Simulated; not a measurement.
# Monolayer Al2O3: surface electronic structure, part 3 of 3

Wanted: the bands by layer, the work function or ionisation potential, and valence spectra of monolayer Al2O3.

DFT, PBEsol, plane-wave PAW, default files, scalar-relativistic (the session's first sound run).

So far, gap on the k-mesh (eV): step 3 (relaxation) 4.82.

### Step 4. Layer-resolved bands, DOS and potential (continued)

Regions along c: top from 11.0 to 15.7 Å, middle from 8.9 to 10.3 Å. The top region's edge passes close to a layer, so the weights are only a guide.

States with weight above 0.08 nearest the zero at K of the zone, within the window kept, -5.5 to 8.4 eV (levels that the program groups as degenerate share a row):

```
E (eV)  weight, total  weight, top  weight, middle
 -5.16           1.00         0.29            0.22
 -4.25           1.00         0.08            0.69
 -4.03           1.00         0.46            0.01
 -3.84           1.00         0.46            0.02
 -2.85           1.00         0.32            0.33
 -1.31           1.00         0.20            0.47
 -1.11           1.00         0.41            0.02
 -0.02           1.00         0.35            0.22
```

States with weight above 0.08 nearest the zero at Γ of the zone, within the window kept, -5.5 to 8.4 eV (levels that the program groups as degenerate share a row):

```
E (eV)  weight, total  weight, top  weight, middle
 -5.02           1.00         0.15            0.40
 -2.10           1.00         0.38            0.07
 -1.55           2.00         0.66            0.54
 -1.27           2.00         0.95            0.00
 -0.61           2.00         0.29            1.33
 -0.25           1.00         0.32            0.25
  4.82           1.00         0.17            0.49
  7.31           1.00         0.42            0.09
  7.53           1.00         0.34            0.20
  8.39           1.00         0.17            0.03
```

States with weight above 0.08 nearest the zero at M of the zone, within the window kept, -5.5 to 8.4 eV (levels that the program groups as degenerate share a row):

```csv
E (eV),"weight, total","weight, top","weight, middle"
-4.43,1.00,0.36,0.22
-2.62,1.00,0.26,0.39
-2.25,1.00,0.22,0.37
-1.99,1.00,0.47,0.00
-1.05,1.00,0.22,0.53
-0.83,1.00,0.34,0.18
-0.57,1.00,0.38,0.12
7.68,1.00,0.05,0.67
```

The largest force component on a free atom is 0.060 eV/Å. The relaxation held a dispersion term that this run leaves out, so the two needn't agree; the term doesn't enter the levels.

### Step 5. With LDA

This step: DFT, LDA, plane-wave PAW, default files, scalar-relativistic.

The run is repeated with LDA on the same cell, to see how much the levels hang on the functional.

input.yaml reads:

```yaml
crystal:
  lattice:
    - [2.8843249482, 0.0, 0.0]
    - [-1.4421624741, 2.4978986779, 0.0]
    - [0.0, 0.0, 19.1514369887]
  atoms:
    - { symbol: O, position: [0.3333333333, 0.6666666667, 0.6071184803] }
    - { symbol: Al, position: [0.0, 0.0, 0.5722032679] }
    - { symbol: O, position: [0.6666666667, 0.3333333333, 0.5] }
    - { symbol: Al, position: [0.0, 0.0, 0.4277967321] }
    - { symbol: O, position: [0.3333333333, 0.6666666667, 0.3928815197] }
kpoints:
  mp_grid: { grid: [12, 12, 1] }
scf:
  occupations: { method: fermi_dirac, width: 0.02 }
  n_extra_bands: 8
hamiltonian:
  xc: lda
  pseudopotentials: { kind: paw }
output:
  forces: true
  write_potential: true
  volumetric_format: []
  eigenstates:
    kpoints:
      - [0.33333333, 0.33333333, 0.0]
      - [0.31666667, 0.31666667, 0.0]
      - [0.3, 0.3, 0.0]
      - [0.28333333, 0.28333333, 0.0]
      - [0.26666667, 0.26666667, 0.0]
      - [0.25, 0.25, 0.0]
      # [... 40 more points ...]
      - [0.36666667, 0.26666667, 0.0]
      - [0.35, 0.3, 0.0]
    e_range: [-8.0, 6.0]
    unfold:
      supercell_matrix: [[1, 0, 0], [0, 1, 0], [0, 0, 1]]
      layers:
        axis: 3
        edges: [0.182754, 0.427527, 0.463438, 0.536562, 0.572473, 0.817246]
```

The run is started by

```
$ dft run input.yaml --threads 2 --pin off --max-ram 4096MiB --backend cpu --events-out ev --progress --plain --runs-dir out
```

Numbers of over 12 decimals in the logs are rounded to 6 here.

The program printed:

```text
[...]
Crystal: 5 atoms, lattice volume = 137.981 Å³
Basis set: ecut = 420 eV, 2717 PW (Γ)
Bands: 20, of which v1, the nominal top of the filled ones, is band 12 counted from 1 (11 counted from 0)
Symmetry: 12 space group operations
[...]
k-points: 19 of 144 (time reversal used)
[...]
SCF iter   1: F=—  HF=-2698.542483 eV  |F-HF|=—  |Δ(HF+E_count)|=         —  Δρ=9.34e-3  dr2=1.15e-1  ethr=1.77e-3  ⟨swp⟩=9.5  Hψ=2847  notcnv=0  defer=1
[...]
SCF iter   7: F=-2698.506719 eV  HF=-2698.506719 eV  |F-HF|=3.20e-8  |Δ(HF+E_count)|=   6.00e-6  Δρ=6.89e-6  dr2=2.70e-8  ethr=4.17e-10  ⟨swp⟩=21.4  Hψ=3852  notcnv=0
SCF 1 converged in 7 iterations: F = -2698.506719 eV  dr2 = 2.70e-8
[...]
SCF converged after 7 iterations
Free energy (F): -2698.506719 eV
[...]
Internal energy: -2698.506719 eV  (E = F + TS)
E sigma→0 (E₀):  -2698.506719 eV
Fermi energy:    -1.255491 eV
[...]
--- Forces (eV/Å), atoms counted from 1 ---
  atom   1  O     -0.00000000     0.00000000    -0.39658951
  atom   2  Al     0.00000000    -0.00000000     0.19443018
  atom   3  O      0.00000000    -0.00000000     0.00000000
  atom   4  Al     0.00000000    -0.00000000    -0.19443018
  atom   5  O     -0.00000000     0.00000000     0.39658951
  max |Σ_I F_I| component: 5.92e-16 eV/Å
--- Band table (eV; the first three rows and the last of 19) ---
  k-point 0: bands = [... 8 lower, -4.9743, -4.3115, -4.3115, -3.9631, 1.1311, 3.6164, 3.8610, 4.9176, ... 4 higher]
  k-point 1: bands = [... 8 lower, -5.0274, -4.5593, -4.3305, -3.8175, 1.5406, 3.8191, 4.1009, 5.1118, ... 4 higher]
  k-point 2: bands = [... 8 lower, -5.1692, -4.7332, -4.3975, -3.7025, 2.4393, 4.3326, 4.6473, 5.6675, ... 4 higher]
  k-point 18: bands = [... 8 lower, -6.5615, -5.0164, -4.7917, -3.7070, 5.7197, 5.7751, 7.0030, 8.6856, ... 4 higher]
```

Wall time 11 s (2 threads of Arm Neoverse V1, shared host); peak memory 0.34 GiB; 22 s of CPU time.

Numbers from this step:

```yaml
free_energy: -2698.5067 eV
fermi_energy: -1.255 eV
gap_on_the_k_mesh: 4.834 eV
ionisation_potential_upper_face: 8.710 eV
upper_vacuum_level_less_the_lowest_empty_level_kohn_sham_affinity: 3.877 eV
ionisation_potential_lower_face: 8.710 eV
```

A(k,E), total over k along the path and E. Zero: valence-band maximum.

Ten even steps from '0' (0.00 eV⁻¹) to '9' (4.52 eV⁻¹), each cell a mean:
```
000002101442123420001111220000
000000110013432000221111000000
000000011000000012000000000000
000000001200000110000000000000
000000000020002100000000000000
000000000002220000000000000000
000000000000000000000000000000
000000000000000000000000000000
000000000000000000000000000000
000000000000000000000000000000
000000000000000000000000000000
000000000000000000000000000000
000000000000000000000000000000
222333322333333333322111122222
123323344556665444556666533221
431012334569997543222223332234
012443454675556754433344334210
122235435431112354345554431221
212542233100000122421000134212
554112331000000012122100002565
433333210000000001201222222234
222344222222222222341000000122
```
Columns: k along the path (Å⁻¹) from 0 to 3.44; rows upwards: E (eV) from -5.25 to 8.15.

Peaks of A(k,E) at the labelled points: for each region the eleven nearest the zero at most, each over 6 % of that point's highest, and the highest may be left out; weight and spread sum the levels within three half widths or 0.3 eV, so near peaks share levels. Peaks of the spectral function, the first 40 of 59 rows:

```
point  weight on  E (eV)  A (1/eV)  weight near the peak  rms spread of levels (eV)
    K      total   -5.15     2.259                     1                          0
    K      total   -4.05     3.747                     3                      0.164
    K      total   -2.85     2.275                     1                          0
    K      total   -1.29     2.897                     2                      0.112
    K      total   -1.11     2.903                     2                      0.112
    K      total   -0.01       2.2                     1                          0
    K        top   -5.15     0.648                 0.287                          0
    K        top   -4.01     1.396                 0.992                       0.13
    K        top   -3.87     1.369                 0.992                       0.13
    K        top   -2.85     0.735                 0.321                          0
    K        top   -1.09     1.027                 0.611                      0.106
    K        top   -0.01      0.78                 0.356                          0
    K     middle   -5.15     0.508                 0.219                          0
    K     middle   -4.23     1.512                 0.722                      0.065
    K     middle   -2.85     0.734                 0.332                          0
    K     middle   -1.31     1.034                 0.494                      0.047
    K     middle   -0.01      0.47                 0.214                          0
    Γ      total   -4.99     2.149                     1                          0
    Γ      total   -2.07     2.646                     1                          0
    Γ      total   -1.53     5.556                     4                      0.137
    Γ      total   -1.29     5.581                     4                      0.137
    Γ      total   -0.61      4.91                     3                      0.164
    Γ      total   -0.29     2.986                     3                      0.164
    Γ      total    4.83     2.144                     1                          0
    Γ      total    7.35     2.752                     2                      0.122
    Γ      total    7.55     2.749                     2                      0.122
    Γ        top   -4.99     0.323                 0.148                          0
    Γ        top   -2.07     0.996                 0.383                          0
    Γ        top   -1.51     1.979                  1.61                      0.135
    Γ        top   -1.27      2.41                  1.61                      0.135
    Γ        top   -0.61     0.868                 0.616                      0.174
    Γ        top   -0.27     0.857                 0.616                      0.174
    Γ        top    4.83     0.361                 0.166                          0
    Γ        top    7.33     1.112                 0.771                      0.122
    Γ        top    7.53     1.005                 0.771                      0.122
    Γ     middle   -4.99     0.857                 0.401                          0
    Γ     middle   -1.55     1.239                 0.546                      0.024
    Γ     middle   -0.61     2.925                 1.576                      0.127
    Γ     middle    4.83     1.048                 0.492                          0
    Γ     middle    7.55      0.52                 0.309                      0.112
```

From the valence-band maximum. Table of planar mean, electrostatic potential by z:

```csv
z (Å),"planar mean, electrostatic potential (eV)"
0.0,8.71
0.5,8.71
1.0,8.71
1.5,8.71
2.0,8.71
2.5,8.71
3.0,8.71
3.5,8.71
4.0,8.71
4.5,8.71
5.0,8.71
5.5,8.69
6.0,8.57
6.5,7.88
7.0,2.63
7.5,-8.59
8.0,-7.60
8.5,-4.32
9.0,-2.09
9.5,-4.64
10.0,-2.63
10.5,-3.80
11.0,-5.75
11.5,-10.1
12.0,-0.900
12.5,7.29
13.0,8.47
13.5,8.67
14.0,8.70
14.5,8.71
15.0,8.71
15.5,8.71
16.0,8.71
16.5,8.71
17.0,8.71
17.5,8.71
18.0,8.71
18.5,8.71
19.0,8.71
```

Levels are drawn here with a half width of 0.15 eV, so heights of A(k,E) don't compare between steps with other widths.

The two runs compared:

```
                                                                quantity  this run  base run  difference
                                   ionisation potential, upper face (eV)    8.7103    8.4111       0.299
upper vacuum level less the lowest empty level (Kohn–Sham affinity) (eV)    3.8768    3.5896       0.287
                                                  gap on the k-mesh (eV)    4.8335    4.8214      0.0121
```

One result that differs is the upper vacuum level less the lowest empty level (Kohn–Sham affinity), 3.88 eV against 3.59 eV.

### Step 6. Constant-energy maps

This step: DFT, PBEsol, plane-wave PAW, default files, scalar-relativistic.

Analysers record intensity over the zone at fixed energy, so the same weights are taken on a square grid of wave vectors.

input.yaml, the sections that differ from step 5:

```yaml
hamiltonian:
  xc: pbesol
  pseudopotentials: { kind: paw }
output:
  forces: true
  write_potential: true
  volumetric_format: []
  eigenstates:
    kpoints:
      - [0.2838749, -0.26212, 0.0]
      - [0.3733905, -0.3068778, 0.0]
      - [0.4629061, -0.3516356, 0.0]
      - [-0.4475782, -0.3963935, 0.0]
      - [-0.3580626, -0.4411513, 0.0]
      - [-0.2685469, -0.4859091, 0.0]
      # [... 73 more points ...]
      - [-0.0895156, 0.0447578, 0.0]
      - [0.0, 0.0, 0.0]
    e_range: [-3.0, 1.5]
    unfold:
      supercell_matrix: [[1, 0, 0], [0, 1, 0], [0, 0, 1]]
      layers:
        axis: 3
        edges: [0.182754, 0.427527, 0.463438, 0.536562, 0.572473, 0.817246]
# crystal, kpoints, scf: as in step 5
```

The program printed:

```text
[...]
Crystal: 5 atoms, lattice volume = 137.981 Å³
Basis set: ecut = 420 eV, 2717 PW (Γ), exchange–correlation on 40×40×270 points (8 copies of the dense FFT grid, shifted against one another)
Bands: 20, of which v1, the nominal top of the filled ones, is band 12 counted from 1 (11 counted from 0)
Symmetry: 12 space group operations
[...]
k-points: 19 of 144 (time reversal used)
[...]
SCF iter   1: F=—  HF=-2738.275653 eV  |F-HF|=—  |Δ(HF+E_count)|=         —  Δρ=8.88e-3  dr2=9.04e-2  ethr=1.77e-3  ⟨swp⟩=9.6  Hψ=2765  notcnv=0
[...]
SCF iter   7: F=-2738.248878 eV  HF=-2738.248878 eV  |F-HF|=3.45e-9  |Δ(HF+E_count)|=   1.70e-6  Δρ=3.63e-6  dr2=1.04e-8  ethr=4.17e-10  ⟨swp⟩=20.5  Hψ=3757  notcnv=0
SCF 1 converged in 7 iterations: F = -2738.248878 eV  dr2 = 1.04e-8
[...]
SCF converged after 7 iterations
Free energy (F): -2738.248878 eV
[...]
Internal energy: -2738.248878 eV  (E = F + TS)
E sigma→0 (E₀):  -2738.248878 eV
Fermi energy:    -0.982185 eV
[...]
--- Forces (eV/Å), atoms counted from 1 ---
  atom   1  O     -0.00000000     0.00000000     0.00452841
  atom   2  Al    -0.00000000    -0.00000000     0.06034638
  atom   3  O      0.00000000    -0.00000000     0.00000000
  atom   4  Al    -0.00000000    -0.00000000    -0.06034638
  atom   5  O     -0.00000000     0.00000000    -0.00452841
  max |Σ_I F_I| component: 5.74e-16 eV/Å
--- Band table (eV; the first three rows and the last of 19) ---
  k-point 0: bands = [... 8 lower, -4.6938, -4.0282, -4.0282, -3.6758, 1.3992, 3.8870, 4.1090, 4.9700, ... 4 higher]
  k-point 1: bands = [... 8 lower, -4.7468, -4.2750, -4.0476, -3.5333, 1.8146, 4.0877, 4.3422, 5.1750, ... 4 higher]
  k-point 2: bands = [... 8 lower, -4.8882, -4.4537, -4.1151, -3.4222, 2.7263, 4.6028, 4.8802, 5.7506, ... 4 higher]
  k-point 18: bands = [... 8 lower, -6.2751, -4.7323, -4.5349, -3.4390, 6.0982, 6.2072, 7.3106, 9.1097, ... 4 higher]
```

It took 17 s on 2 threads; peak memory 0.4 GiB.

This step gave:

```
free energy                                                         : -2738.2489 eV
Fermi energy                                                        : -0.9822 eV
gap on the k-mesh                                                   : 4.821 eV
ionisation potential, upper face                                    : 8.411 eV
upper vacuum level less the lowest empty level (Kohn–Sham affinity) : 3.590 eV
ionisation potential, lower face                                    : 8.411 eV
```

For the gap on the k-mesh, step 5 gave 4.83 eV; this run, with PBEsol and spectral half width 0.08 eV, gives 4.82 eV.

### Step 7. Summary of results

```yaml
ionisation_potential: 8.41 eV
electron_affinity_kohn_sham: 3.59 eV
```

In words: The valence top of monolayer Al2O3 lies 8.41 eV below the vacuum and the lowest empty level 3.59 eV. The gap on the path is indirect, from a point between K and Γ to Γ. At 1486.7 eV the valence spectrum has its highest listed peaks within 13 eV at 0.2 eV (O 2p), 0.7 eV (O 2p), 2.0 eV (O 2p), 2.8 eV (O 2p) and 5.1 eV (mixed, O 2s leading), and the deeper O 2s line at 16.5 eV is higher still. The shell named is the one with most of the intensity, cross sections included, not always the one with most states there. In the main run, from 1486.7 eV towards hard X-rays the O 2s share grows by 10 points, as its cross section falls more slowly with photon energy than those of the shells it gains on. With LDA, the ionisation potential moves from 8.41 to 8.71 eV. The structure comes from a computed Materials Project entry, not from a measurement. The in-plane lattice is the parent's, not this functional's own, and band edges are sensitive to such strain. The affinity uses the Kohn–Sham gap, which is too small, so the true affinity is lower and the true ionisation potential usually higher.

[Logs are printed without paths, hosts, clocks, repeated set-up lines and the standing remarks that a program may print on its own settings, such as how far it seeks lower states.]

[Hosts, paths, dates, database ids (printed as entryN), source tags and the programs' standing remarks are cut or masked in the printed files.]

[Maps of the electrostatic potential energy from the program leave out the sawtooth potential of an applied field or a dipole correction, so their vacuum need not be flat; work functions include it.]
